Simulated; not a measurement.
# Bands by layer and vacuum level of trilayer CaHCl, part 3 of 3

Wanted: the bands by layer, the work function or ionisation potential, and valence spectra of trilayer CaHCl.

DFT, LDA, plane-wave PAW, default files, scalar-relativistic.

So far, gap on the k-mesh (eV): step 2 (the crystal that the slab is cut from) 4.07.

### Step 5. A slab without images along the normal (continued)

The planar mean, electrostatic potential oscillates, so the rows of the table below give means over windows of 2 Å about each position, cut where the curve ends. Its maxima inside the range that stand out by 2 % of the span (Å: eV): 9.9: 1.18, 10.6: 1.18, 13.4: 3.62, 16.1: 1.27, 16.8: 1.26, 19.6: 3.62, 22.3: 1.19, 23.0: 1.18. Its minima: 8.9: -5.56, 10.2: 0.207, 11.9: -6.51, 14.8: -6.57, 16.4: 0.288, 18.1: -6.56, 21.0: -6.52, 22.6: 0.232, 24.0: -5.56.

From the valence-band maximum. Table of planar mean, electrostatic potential by z; means over each step:

z (Å), planar mean, electrostatic potential (eV) and a bar from the least value:
```
        0       6.67 ##############################
        2       6.67 ##############################
        4       6.67 ##############################
        6       6.47 #############################
        8      -2.21 ######
       10      -0.81 ##########
       12      -4.40 
       14      -1.81 #######
       16      -1.31 #########
       18      -4.47 
       20      -1.18 #########
       22      -2.05 #######
       24      -3.83 ##
       26       4.03 #######################
       28       6.67 ##############################
       30       6.67 ##############################
       32       6.67 ##############################
       34       6.67 ##############################
       36       6.67 ##############################
       38       6.67 ##############################
       40       6.67 ##############################
       42       6.67 ##############################
       44       6.67 ##############################
       46       6.67 ##############################
       48       6.67 ##############################
       50       6.67 ##############################
       52       6.67 ##############################
       54       6.67 ##############################
       56       6.67 ##############################
```

The two runs compared:

```csv
quantity,this run,base run,difference
"ionisation potential, upper face (eV)",6.6735,6.6731,4.0e-4
upper vacuum level less the lowest empty level (Kohn–Sham affinity) (eV),2.938,2.9377,3.0e-4
gap on the k-mesh (eV),3.7354,3.7354,-4.9e-6
```

The ionisation potential, upper vacuum level less the lowest empty level (Kohn–Sham affinity) and gap on the k-mesh move by 0.00 eV at most against the base run, so this change doesn't matter for them.

### Step 6. Constant-energy maps

Analysers record intensity over the zone at fixed energy, so the same weights are taken on a square grid of wave vectors.

input.yaml reads:

```yaml
crystal:
  lattice:
    - [3.851, 0.0, 0.0]
    - [0.0, 3.851, 0.0]
    - [0.0, 0.0, 32.90721]
  atoms:
    - { symbol: Cl, position: [0.5, 0.0, 0.7561973336] }
    - { symbol: Ca, position: [0.0, 0.5, 0.7246681931] }
    - { symbol: H, position: [0.5, 0.5, 0.6880775712] }
    - { symbol: H, position: [0.0, 0.0, 0.6880775712] }
    - { symbol: Ca, position: [0.5, 0.0, 0.6513177596] }
    - { symbol: Cl, position: [0.0, 0.5, 0.6223320488] }
    - { symbol: Cl, position: [0.5, 0.0, 0.5657655699] }
    - { symbol: Ca, position: [0.0, 0.5, 0.5369364562] }
    - { symbol: H, position: [0.5, 0.5, 0.5] }
    - { symbol: H, position: [0.0, 0.0, 0.5] }
    - { symbol: Ca, position: [0.5, 0.0, 0.4630635438] }
    - { symbol: Cl, position: [0.0, 0.5, 0.4342344301] }
    - { symbol: Cl, position: [0.5, 0.0, 0.3776679512] }
    - { symbol: Ca, position: [0.0, 0.5, 0.3486822404] }
    - { symbol: H, position: [0.5, 0.5, 0.3119224288] }
    - { symbol: H, position: [0.0, 0.0, 0.3119224288] }
    - { symbol: Ca, position: [0.5, 0.0, 0.2753318069] }
    - { symbol: Cl, position: [0.0, 0.5, 0.2438026664] }
kpoints:
  mp_grid: { grid: [8, 8, 1] }
scf:
  occupations: { method: fermi_dirac, width: 0.02 }
  n_extra_bands: 16
hamiltonian:
  xc: lda
  pseudopotentials: { kind: paw }
output:
  forces: true
  write_potential: true
  volumetric_format: []
  eigenstates:
    kpoints:
      - [0.3797394, 0.3797394, 0.0]
      - [0.4314278, 0.3797394, 0.0]
      - [0.4831162, 0.3797394, 0.0]
      - [-0.4651954, 0.3797394, 0.0]
      - [-0.413507, 0.3797394, 0.0]
      - [-0.3618187, 0.3797394, 0.0]
      # [... 83 more points ...]
      - [0.0, -0.0516884, 0.0]
      - [0.0, 0.0, 0.0]
    e_range: [-3.0, 1.5]
    unfold:
      supercell_matrix: [[1, 0, 0], [0, 1, 0], [0, 0, 1]]
      layers:
        axis: 3
        edges: [0.122249, 0.330302, 0.413498, 0.586502, 0.669696, 0.877749]
```

The run is started by

```
$ dft run input.yaml --threads 4 --pin off --max-ram 12288MiB --backend cpu --events-out ev --progress --plain --runs-dir out
```

Wall time 62 s (4 threads of Intel Xeon Platinum 8488C (Sapphire Rapids), shared host); peak memory 2 GiB; 4.1 min of CPU time.

Numbers from this step:

| Item | Value |
| --- | --- |
| Fermi energy | 2.164 eV |

A(k, E = -0.30 eV), top over kx and ky. Zero: valence-band maximum; centre [0, 0, 0]; axes [1, 0, 0], [0, 1, 0].

Ten even steps from '0' (0.36 eV⁻¹) to '9' (4.63 eV⁻¹):
```
1000012567754577652100001
0000001466655566641000000
0000001376654566731000000
0000001376554556731000000
0000002466655566642000000
1000013578654568753100001
2111235897544457985321112
5433458975444445798543345
6677679754444444579767766
7666687543333333457866667
7665665443344433445665667
5555554443456543444555555
4544544443466643444454454
5555554443456543444555555
7665665443344433445665667
7666687543333333457866667
6677679754444444579767766
5433458975444445798543345
2111235897544457985321112
1000013578654568753100001
0000002466655566642000000
0000001376554556731000000
0000001376654566731000000
0000001466655566641000000
1000012567754577652100001
```
Columns: kx (Å⁻¹) from -1.01 to 1.01; rows upwards: ky (Å⁻¹) from -1.01 to 1.01.

Levels are drawn here with a half width of 0.08 eV, so heights of A(k,E) don't compare between steps with other widths.

In the map at -0.30 eV the intensity peaks 0.60 Å⁻¹ from the map's centre (the map runs past the first zone), and 72 % of the points pass 30 % of that peak; the grid step of 0.08 Å⁻¹ is coarse against sharp contours.

### Step 7. Another try

In this try the input is made faulty on purpose, to show what that does.

This step: DFT, LDA, plane-wave PAW, default files, scalar-relativistic; changed: ecutwfc = 400, scf.max_iter = 60.

input.yaml, the sections that differ from step 6:

```yaml
scf:
  occupations: { method: fermi_dirac, width: 0.02 }
  n_extra_bands: 16
  max_iter: 60
output:
  forces: true
  write_potential: true
  volumetric_format: []
  dos:
    projected:
      site_lists:
        layer_1: [0]
        layer_2: [1]
        layer_3: [3, 2]
        middle: [7, 8, 9, 10]
        other_layers: [4, 5, 6, 11, 12, 13, 14, 15, 16, 17]
    de: 0.05
    e_range: [-30, 12]
    method: { smearing: { sigma: 0.12, scheme: gaussian } }
ecutwfc: 400
# crystal, kpoints, hamiltonian: as in step 6
```

Run time: 0.03 s. Hardware: 4 threads; peak memory 0.032 GiB.

The run ended with an error.

The program's message: “Error: YAML parse error: error: line 49 column 1: unknown field `ecutwfc`, expected one of crystal, accuracy, basis, kpoints, hamiltonian, magnetization, projection, total_charge, correlation, batch, …”

The change that led to it: ecutwfc = 400.

### Step 8. Outcome

* ionisation potential: 6.67 eV
* electron affinity (Kohn–Sham): 2.94 eV

The valence top of trilayer CaHCl lies 6.67 eV below the vacuum and the lowest empty level 2.94 eV. At 21.2 eV the valence spectrum has its highest listed peaks within 10.8 eV at 0.3 eV (H 1s), 2.0 eV (Cl 3p) and 3.9 eV (Cl 3p). At 1486.7 eV the valence spectrum has its highest listed peaks within 13 eV at 0.3 eV (Cl 3p), 2.0 eV (Cl 3p) and 3.9 eV (Cl 3p), and the deeper Ca 3p line at 19.5 eV is higher still (without the spin–orbit splitting that a measurement shows). The shell named is the one with most of the intensity, cross sections included, not always the one with most states there. In the main run, from 1486.7 eV towards hard X-rays the Cl 3s share grows by 29 points, as its cross section falls more slowly with photon energy than those of the shells it gains on. With Coulomb interaction cut along the normal, the ionisation potential stays within 0.02 eV. The in-plane lattice is the parent's, not this functional's own, and band edges are sensitive to such strain. The affinity uses the Kohn–Sham gap, which is too small, so the true affinity is lower and the true ionisation potential usually higher.

[Logs are printed without paths, hosts, clocks, repeated set-up lines and the standing remarks that a program may print on its own settings, such as how far it seeks lower states.]

[Hosts, paths, dates, database ids (printed as entryN), source tags and the programs' standing remarks are cut or masked in the printed files.]

[Maps of the electrostatic potential energy from the program leave out the sawtooth potential of an applied field or a dipole correction, so their vacuum need not be flat; work functions include it.]
